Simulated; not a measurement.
## Band extrema and thermoelectric coefficients of SiO2

How do electrons and holes move in SiO2? Find the band edges, their curvature and the transport coefficients against doping.

Program: an electronic-structure code. Level of theory: DFT PBEsol, scalar-relativistic, plane waves, PAW; PAW set soft_1. Results are calculated unless marked as measured.

### 1. The structure

It takes space group P6_422 (No. 181, hexagonal). Conventional cell: a = 5.061 Å, b = 5.061 Å, c = 5.541 Å, α = 90.00°, β = 90.00°, γ = 120.00°. Nearest to Si lie 4 O at 1.61 Å. O has 2 Si at 1.61 Å nearest. Farther neighbours and most contacts between anions are not listed.

### 2. A first look on a coarse mesh

A cheap first run: it tells metal from semiconductor and sets the mesh and the occupations of what follows.

Contents of input.yaml:

```yaml
crystal:
  lattice:
    - [5.0605222284, 0.0, 0.0]
    - [-2.5302611142, 4.3825408062, 0.0]
    - [0.0, 0.0, 5.54135331]
  atoms:
    - { symbol: Si, position: [0.0, 0.5, 0.33333333] }
    - { symbol: Si, position: [0.5, 0.5, 0.66666667] }
    - { symbol: Si, position: [0.5, 0.0, 0.0] }
    - { symbol: O, position: [0.58278926, 0.79139463, 0.83333333] }
    - { symbol: O, position: [0.79139463, 0.58278926, 0.5] }
    - { symbol: O, position: [0.79139463, 0.20860537, 0.16666667] }
    - { symbol: O, position: [0.41721074, 0.20860537, 0.83333333] }
    - { symbol: O, position: [0.20860537, 0.41721074, 0.5] }
    - { symbol: O, position: [0.20860537, 0.79139463, 0.16666667] }
kpoints:
  mp_grid: { grid: [6, 6, 4] }
hamiltonian:
  xc: pbesol
  pseudopotentials: { kind: paw, paw: { folder: soft_1 }, xc_functional: pbe }
scf:
  occupations: { method: gaussian, width: 0.1 }
output:
  forces: true
  stress: true
  eigenvalues: true
basis:
  ecutwfc: 600.0
```

Run with:

```sh
> dft run input.yaml --threads 4 --pin off --max-ram 16384MiB --backend cpu --events-out ev --progress --plain --runs-dir out
```

Numbers of over 12 decimals in the logs are rounded to 6 here.

Log:

```text
Engine: dft, aarch64-unknown-linux-gnu
Pseudopotentials: kind: paw
Pseudopotential: Si, paw, valence charge 4, recommended cutoff 420 eV (normal), soft_1/Si.paw
Pseudopotential: O, paw, valence charge 6, recommended cutoff 420 eV (normal), soft_1/O.paw
Functional definition: PBEsol
  exchange = pbesol_x
  correlation = pbesol_c
Crystal: 9 atoms, lattice volume = 122.896 Å³
Basis set: ecut = 600 eV, 4037 PW (Γ), exchange–correlation on 90×90×90 points (8 copies of the dense FFT grid, shifted against one another)
Bands: 33, of which v1, the nominal top of the filled ones, is band 24 counted from 1 (23 counted from 0)
Symmetry: 12 space group operations
Space group: P6422 (ITA 181), of the structure as read, at distance tolerance 5.0e-5 Å
k-points: 21 of 144 (time reversal used)
Non-local potential: Si, projectors of the file, l = 0: 2, l = 1: 2, l = 2: 1
Non-local potential: O, projectors of the file, l = 0: 2, l = 1: 2, l = 2: 1
PAW form: soft (Blöchl's): semilocal exchange-correlation on the pseudo side does not see the compensation charge
PAW frozen core: Si, regenerated for the run's functional, and the local potential with it (the file was generated under x = pbe(κ = 0.804, μ = 0.219515), c = pbe(β = 0.066725))
PAW frozen core: O, regenerated for the run's functional, and the local potential with it (the file was generated under x = pbe(κ = 0.804, μ = 0.219515), c = pbe(β = 0.066725))
PAW one-centre angular grid: Si, 110 points (default); XC on 64 Gauss nodes
PAW one-centre angular grid: O, 110 points (default); XC on 64 Gauss nodes
Initial density: superposition of atomic densities (chi_scale 0.1, normalization cell, long waves kept (reshape's long-wave potential 0.02 eV rms))
Initial wavefunctions: pseudopotential atomic-orbital guess
Functional: x = pbesol(κ = 0.804, μ = 0.123457), c = pbesol(β = 0.046)
SCF iter   1: F=—  HF=-5244.562479 eV  |F-HF|=—  |Δ(HF+E_count)|=         —  Δρ=1.22e-1  dr2=1.66e1  ethr=3.10e-3  ⟨swp⟩=7.2  Hψ=3836  notcnv=0  defer=4
preconditioner: auto → Resta (q_TF=auto, 2.333 Å⁻¹)  ε∞=2.7  [insulator: Δε(μ)=7.081 eV  Ē_g=17.968 eV  σ=0.100 eV  W_gap=1.00  n_scr=22 (ndim 8)  ℏωp=23.2 eV  f_vac=0.010  D(μ)=0.00/eV (n_scr^D=0)  ε∞_Penn≈2.7]
SCF iter   2: F=—  HF=-5239.925804 eV  |F-HF|=—  |Δ(HF+E_count)|=    4.64e0  Δρ=4.14e-2  dr2=9.03e-1  ethr=3.10e-3  ⟨swp⟩=3.8  Hψ=1770  notcnv=0  defer=48
SCF iter   3: F=—  HF=-5239.820765 eV  |F-HF|=—  |Δ(HF+E_count)|=   1.05e-1  Δρ=2.01e-2  dr2=2.76e-1  ethr=1.88e-3  ⟨swp⟩=2.0  Hψ=786  notcnv=0  defer=48
SCF iter   4: F=—  HF=-5239.817629 eV  |F-HF|=—  |Δ(HF+E_count)|=   3.14e-3  Δρ=1.98e-3  dr2=4.83e-3  ethr=5.75e-4  ⟨swp⟩=3.0  Hψ=1288  notcnv=0  defer=48
SCF iter   5: F=—  HF=-5239.823394 eV  |F-HF|=—  |Δ(HF+E_count)|=   5.77e-3  Δρ=7.84e-4  dr2=5.90e-4  ethr=1.01e-5  ⟨swp⟩=2.1  Hψ=1274  notcnv=0  defer=27
automatic band count: iteration 5 solves 32 bands in place of 33: the levels show a gap, and the empty bands left out lie too high to hold charge; the band table lists the bands solved (type scf.n_extra_bands for more)
SCF iter   6: F=—  HF=-5239.823656 eV  |F-HF|=—  |Δ(HF+E_count)|=   2.61e-4  Δρ=1.34e-4  dr2=2.15e-5  ethr=1.23e-6  ⟨swp⟩=2.0  Hψ=991  notcnv=0  defer=27
SCF iter   7: F=—  HF=-5239.823631 eV  |F-HF|=—  |Δ(HF+E_count)|=   2.44e-5  Δρ=1.74e-5  dr2=2.72e-7  ethr=4.47e-8  ⟨swp⟩=2.0  Hψ=1152  notcnv=0  defer=27
SCF iter   8: F=-5239.823632 eV  HF=-5239.823632 eV  |F-HF|=1.50e-8  |Δ(HF+E_count)|=   4.11e-7  Δρ=2.82e-6  dr2=9.96e-9  ethr=2.08e-10  ⟨swp⟩=14.4  Hψ=4142  notcnv=0
SCF 1 converged in 8 iterations: F = -5239.823632 eV  dr2 = 9.96e-9
  greatest PAW one-centre occupation: 0.858 electrons in one spin orbital (limit 2), on the O atom at site 5 (counted from 0), in its partial waves of l = 0
SCF converged after 8 iterations
Free energy (F): -5239.823632 eV
Harris-Foulkes:  -5239.823632 eV  (|F-HF|=1.50e-8)
Internal energy: -5239.823632 eV  (E = F + TS)
E sigma→0 (E₀):  -5239.823632 eV
Fermi energy:    4.562939 eV
--- Per-component energies (eV) ---
  E_band       = -248.173565
  E_kinetic    = 1164.329175
  E_local      = -3153.053391  (includes V_loc(G=0)·N_el)
  E_nonlocal   = 384.220037
  E_hartree    = 1161.508790
  E_xc         = -595.070144
  E_vxc        = -691.733021  (∫ρ·V_xc dr)
  E_paw        = -2443.298744  (= ΣΔE_a)
  E_vpaw       = -274.954112  (= ΣTr[D̂ρ^β])
  E_aug_tail   = 0.001224  (compensation charges beyond the density's cutoff)
  E_ewald      = -1758.766989
  E_core_change = 0.306410  (= ΣΔE_core)
  E_smearing   = -0.000000  (= −TS)
  E_closure    = 0.000000  (closes the sum)
  Σ components = -5239.823632   (vs F -5239.823632, Δ=0.00e0)
--- Forces (eV/Å), atoms counted from 1 ---
  atom   1  Si     0.00000000    -0.00000000     0.00000000
  atom   2  Si     0.00000000     0.00000000     0.00000000
  atom   3  Si     0.00000000     0.00000000    -0.00000000
  atom   4  O      0.14511191     0.08378040     0.00000000
  atom   5  O      0.00000000     0.16756080    -0.00000000
  atom   6  O      0.14511191    -0.08378040     0.00000000
  atom   7  O     -0.14511191    -0.08378040    -0.00000000
  atom   8  O     -0.00000000    -0.16756080     0.00000000
  atom   9  O     -0.14511191     0.08378040    -0.00000000
  max |Σ_I F_I| component: 8.33e-17 eV/Å
--- Stress (GPa, compression-positive) ---
        2.595831       0.000000       0.000000
        0.000000       2.595831       0.000000
        0.000000      -0.000000       2.474706
  P = ⅓ Tr σ = 2.5555 GPa (25.555 kbar)
--- Band table (eV; the first three rows and the last of 21) ---
  k-point 0: bands = [... 20 lower, 0.7512, 1.2811, 1.2811, 1.5566, 7.3779, 10.6271, 10.6271, 10.8587, ... 4 higher]
  k-point 1: bands = [... 20 lower, 0.7891, 1.2599, 1.6238, 1.6779, 7.9310, 10.3225, 10.3696, 10.7756, ... 4 higher]
  k-point 2: bands = [... 20 lower, 0.5932, 1.4530, 1.7436, 1.7436, 9.2085, 9.2085, 10.1305, 11.4269, ... 4 higher]
  k-point 20: bands = [... 20 lower, 0.8388, 0.8662, 1.0757, 1.0757, 10.2796, 11.1381, 11.1381, 11.3534, ... 4 higher]
```

Run time: 3.2 s. Hardware: 4 threads of Arm Neoverse V1, shared host; peak memory 0.48 GiB; 12 s of CPU time.

Reading the cycles: dr2 is the Hartree energy of the density residual (eV), the measure of convergence; HF is the Harris–Foulkes estimate of the energy, which meets the free energy F at convergence.

Numbers from this step:

- free energy: -5239.8236 eV
- pressure: 2.555 GPa
- energy per atom: -582.2026 eV
- volume per atom: 13.66 Å³/atom
- VBM k: 0, -0.5, 0
- CBM k: 0, 0, 0
- gap on the ground-state mesh: 5.632 eV
- direct gap on the ground-state mesh: 5.821 eV

Force by atom:

```csv
atom,x (eV/Å),y (eV/Å),z (eV/Å),size
Si1,0.000,0.000,0.000,0.000
Si2,0.000,0.000,0.000,0.000
Si3,0.000,0.000,0.000,0.000
O4,0.145,0.084,0.000,0.168
O5,0.000,0.168,0.000,0.168
O6,0.145,-0.084,0.000,0.168
O7,-0.145,-0.084,0.000,0.168
O8,0.000,-0.168,0.000,0.168
O9,-0.145,0.084,0.000,0.168
```

The cell starts compressed (2.6 GPa), and the mesh shows a gap of 5.63 eV.

### 3. Relaxation

Gaps and masses hang on the geometry, which is therefore relaxed at this level first.

input.yaml: that of step 2 with these lines changed.

```diff
@@ -21,3 +21,3 @@
 scf:
-  occupations: { method: gaussian, width: 0.1 }
+  occupations: { method: gaussian, width: 0.02 }
 output:
@@ -28 +28,6 @@
   ecutwfc: 600.0
+relax:
+  adjacent_minimum: "off"
+  f_tol: 0.005
+  max_steps: 80
+  cell: { stress_tol: 0.05 }
```

Log:

```text
[...]
Crystal: 9 atoms, lattice volume = 122.896 Å³
Basis set: ecut = 600 eV, 4037 PW (Γ), exchange–correlation on 90×90×90 points (8 copies of the dense FFT grid, shifted against one another)
Bands: 33, of which v1, the nominal top of the filled ones, is band 24 counted from 1 (23 counted from 0)
Symmetry: 12 space group operations
[...]
k-points: 21 of 144 (time reversal used)
[...]
SCF iter   1: F=—  HF=-5244.561628 eV  |F-HF|=—  |Δ(HF+E_count)|=         —  Δρ=1.22e-1  dr2=1.66e1  ethr=3.10e-3  ⟨swp⟩=7.4  Hψ=3700  notcnv=0
[...]
SCF iter   8: F=-5239.823632 eV  HF=-5239.823632 eV  |F-HF|=1.00e-8  |Δ(HF+E_count)|=   3.77e-7  Δρ=3.84e-6  dr2=1.59e-8  ethr=2.08e-10  ⟨swp⟩=16.5  Hψ=4527  notcnv=0
SCF 1 converged in 8 iterations: F = -5239.823632 eV  dr2 = 1.59e-8
[...]
relax step   1: F+E_penalty+E_count = -5239.82363162 eV  Δ(F+E_penalty+E_count) = +0.000e0 eV  max|allowed force component| = 1.676e-1 eV/Å  Δτ_max = 0.0000 Å  P = +2.555 GPa  Ω = 122.896 Å³  (8 SCF iters, dr2 threshold 1.00e-7 eV, accepted)
Crystal: 9 atoms, lattice volume = 123.659 Å³
Basis set: ecut = 600 eV, 4097 PW (Γ), exchange–correlation on 90×90×90 points (8 copies of the dense FFT grid, shifted against one another)
[...]
iter 1 solved again at ethr=6.01e-6 eV; its pass at ethr=3.10e-3 eV (dr2=2.88e-3 eV) is discarded
[...]
SCF iter   5: F=-5239.833336 eV  HF=-5239.833336 eV  |F-HF|=1.59e-7  |Δ(HF+E_count)|=   2.98e-6  Δρ=5.60e-6  dr2=4.42e-8  ethr=1.87e-9  ⟨swp⟩=8.5  Hψ=3617  notcnv=0
SCF 2 converged in 5 iterations: F = -5239.833336 eV  dr2 = 4.42e-8
[...]
relax step   2: F+E_penalty+E_count = -5239.83333631 eV  Δ(F+E_penalty+E_count) = -9.705e-3 eV  max|allowed force component| = 1.127e-1 eV/Å  Δτ_max = 0.0006 Å  P = +1.359 GPa  Ω = 123.659 Å³  energy of the carried Pulay correction = -1.032e-4 eV  (5 SCF iters, dr2 threshold 9.00e-7 eV, accepted)
Crystal: 9 atoms, lattice volume = 124.519 Å³
Basis set: ecut = 600 eV, 4145 PW (Γ), exchange–correlation on 90×90×90 points (8 copies of the dense FFT grid, shifted against one another)
[...]
SCF iter   5: F=-5239.837617 eV  HF=-5239.837617 eV  |F-HF|=2.59e-7  |Δ(HF+E_count)|=   4.27e-6  Δρ=6.53e-6  dr2=6.70e-8  ethr=1.87e-9  ⟨swp⟩=8.8  Hψ=3657  notcnv=0
SCF 3 converged in 5 iterations: F = -5239.837617 eV  dr2 = 6.70e-8
[...]
relax step   3: F+E_penalty+E_count = -5239.83761688 eV  Δ(F+E_penalty+E_count) = -4.281e-3 eV  max|allowed force component| = 4.230e-2 eV/Å  Δτ_max = 0.0016 Å  P = -0.003 GPa  Ω = 124.519 Å³  energy of the carried Pulay correction = -2.188e-4 eV  (5 SCF iters, dr2 threshold 9.00e-7 eV, accepted)
[...]
relax step   4: F+E_penalty+E_count = -5239.83834487 eV  Δ(F+E_penalty+E_count) = -7.280e-4 eV  max|allowed force component| = 2.066e-3 eV/Å  Δτ_max = 0.0051 Å  P = -0.008 GPa  Ω = 124.313 Å³  energy of the carried Pulay correction = -1.913e-4 eV  (5 SCF iters, dr2 threshold 1.12e-7 eV, accepted)
[...]
SCF iter   1: F=—  HF=-5239.838549 eV  |F-HF|=—  |Δ(HF+E_count)|=         —  Δρ=3.24e-5  dr2=6.24e-8  ethr=3.17e-7  ⟨swp⟩=4.0  Hψ=6267  notcnv=0
eigensolver tolerance schedule: the retry pair's looser diagonalisation over-reported the residual by 2438.47 of it (diagonalisation noise at 0.33 of the residual, at the tolerance the schedule requests for it); recorded, not acted on — ethr = c·dr2/N_el stays at c = 1.0e-1
[...]
SCF iter   2: F=—  HF=-5239.838531 eV  |F-HF|=—  |Δ(HF+E_count)|=   1.84e-5  Δρ=1.63e-5  dr2=1.94e-8  ethr=1.30e-10  ⟨swp⟩=3.2  Hψ=1674  notcnv=0
[...]
SCF iter   5: F=-5239.838542 eV  HF=-5239.838542 eV  |F-HF|=7.83e-10  |Δ(HF+E_count)|=   5.49e-8  Δρ=2.01e-7  dr2=1.09e-11  ethr=1.00e-12  ⟨swp⟩=4.4  Hψ=3020  notcnv=0
SCF 5 converged in 5 iterations: F = -5239.838542 eV  dr2 = 1.09e-11
relax step   5: F+E_penalty+E_count = -5239.83854198 eV  Δ(F+E_penalty+E_count) = -1.971e-4 eV  max|allowed force component| = 2.024e-3 eV/Å  Δτ_max = 0.0000 Å  P = -0.008 GPa  Ω = 124.313 Å³  stress off target by 1.20e-2 GPa  SCF on the basis re-selected at this cell (its energy is not comparable with the rows above)  (5 SCF iters)
basis re-selected at this cell: Δ(F+E_penalty+E_count) = -1.971e-4 eV, ΔP = +0.000 GPa vs the last step (what re-selecting the basis moved, of the pressure what is left beyond the Pulay correction that the steps carried, after the strain that the cell walked since its last selection, with what the two solves' SCF thresholds leave and, on support functions, any second-order correction that the steps lacked; it is no m [...]
SCF converged after 5 iterations
Free energy (F): -5239.838542 eV
[...]
Internal energy: -5239.838542 eV  (E = F + TS)
E sigma→0 (E₀):  -5239.838542 eV
Fermi energy:    4.422095 eV
[...]
--- Forces (eV/Å), atoms counted from 1 ---
  atom   1  Si     0.00000000    -0.00000000     0.00000000
  atom   2  Si    -0.00000000     0.00000000    -0.00000000
  atom   3  Si    -0.00000000     0.00000000     0.00000000
  atom   4  O      0.00175281     0.00101198     0.00000000
  atom   5  O      0.00000000     0.00202397    -0.00000000
  atom   6  O      0.00175281    -0.00101198    -0.00000000
  atom   7  O     -0.00175281    -0.00101198     0.00000000
  atom   8  O     -0.00000000    -0.00202397    -0.00000000
  atom   9  O     -0.00175281     0.00101198    -0.00000000
  max |Σ_I F_I| component: 6.72e-18 eV/Å
--- Stress (GPa, compression-positive) ---
       -0.012006       0.000000       0.000000
        0.000000      -0.012006       0.000000
        0.000000       0.000000       0.001486
  P = ⅓ Tr σ = -0.0075 GPa (-0.075 kbar)
--- Band table (eV; the first three rows and the last of 21) ---
  k-point 0: bands = [... 20 lower, 0.6577, 1.1897, 1.1897, 1.4650, 7.1984, 10.4581, 10.4581, 10.7122, ... 5 higher]
  k-point 1: bands = [... 20 lower, 0.6991, 1.1626, 1.5293, 1.5793, 7.7519, 10.1649, 10.1896, 10.6394, ... 5 higher]
  k-point 2: bands = [... 20 lower, 0.5000, 1.3549, 1.6440, 1.6440, 9.0274, 9.0274, 9.9779, 11.2889, ... 5 higher]
  k-point 20: bands = [... 20 lower, 0.7530, 0.7850, 0.9905, 0.9905, 9.9717, 10.9696, 10.9696, 11.1818, ... 5 higher]
--- Relaxed structure (4 steps of the walk, 4 accepted, 1 SCFs on fresh bases) ---
  F+E_penalty+E_count = -5239.83854198 eV   max|allowed force component| = 2.024e-3 eV/Å   (the final SCF, on the basis selected at the relaxed cell)
  cell:  # Å, volume = 124.3133 Å³
    - [5.081500, 0.0, 0]
    - [-2.540750, 4.400708, 0]
    - [0, 0, 5.559083]
  atoms:
    - { symbol: Si, position: [0, 0.5, 0.333333] }
    - { symbol: Si, position: [0.5, 0.5, 0.666667] }
    - { symbol: Si, position: [0.5, 0, 0] }
    - { symbol: O, position: [0.584464, 0.792232, 0.833333] }
    - { symbol: O, position: [0.792232, 0.584464, 0.5] }
    - { symbol: O, position: [0.792232, 0.207768, 0.166667] }
    - { symbol: O, position: [0.415536, 0.207768, 0.833333] }
    - { symbol: O, position: [0.207768, 0.415536, 0.5] }
    - { symbol: O, position: [0.207768, 0.792232, 0.166667] }
```

Elapsed: 17 s, on 4 threads; peak memory 0.54 GiB.

Step by step:

```csv
step,energy less that of the first step (eV),largest force component (eV/Å),pressure (GPa),volume (Å³)
1,0.0000,0.1676,2.56,122.90
2,-0.0097,0.1127,1.36,123.66
3,-0.0140,0.0423,0.00,124.52
4,-0.0147,0.0021,-0.01,124.31
5*,-0.0149,0.0020,-0.01,124.31
```

Relaxation steps marked * repeat the geometry before them on a plane-wave basis chosen anew for their cell, so energy and pressure can jump there.

Forces are held to the 12 operations that the run works with; a distortion that breaks them can't arise in this run.

```csv
"conventional cell, symmetrised",before,after,change
a (Å),5.061,5.081,+0.4 %
b (Å),5.061,5.081,+0.4 %
c (Å),5.541,5.559,+0.3 %
volume (Å³/atom),13.66,13.81,+1.2 %
```

Numbers from this step:

```yaml
free_energy: -5239.8385 eV
pressure: -0.007509 GPa
energy_per_atom: -582.2043 eV
volume_per_atom: 13.81 Å³/atom
gap_on_the_ground_state_mesh: 5.553 eV
direct_gap_on_the_ground_state_mesh: 5.733 eV
```

The relaxation ends with a largest force component of 0.0020 eV/Å and a pressure of -0.01 GPa.

(Continued in part 2 of 3.)

[Launcher and loader lines and one remark on files are left out of these logs.]

[Logs are printed without paths, hosts, clocks, repeated set-up lines and the standing remarks that a program may print on its own settings, such as how far it seeks lower states.]

[Hosts, paths, dates, database ids (printed as entryN), source tags and the programs' standing remarks are cut or masked in the printed files.]
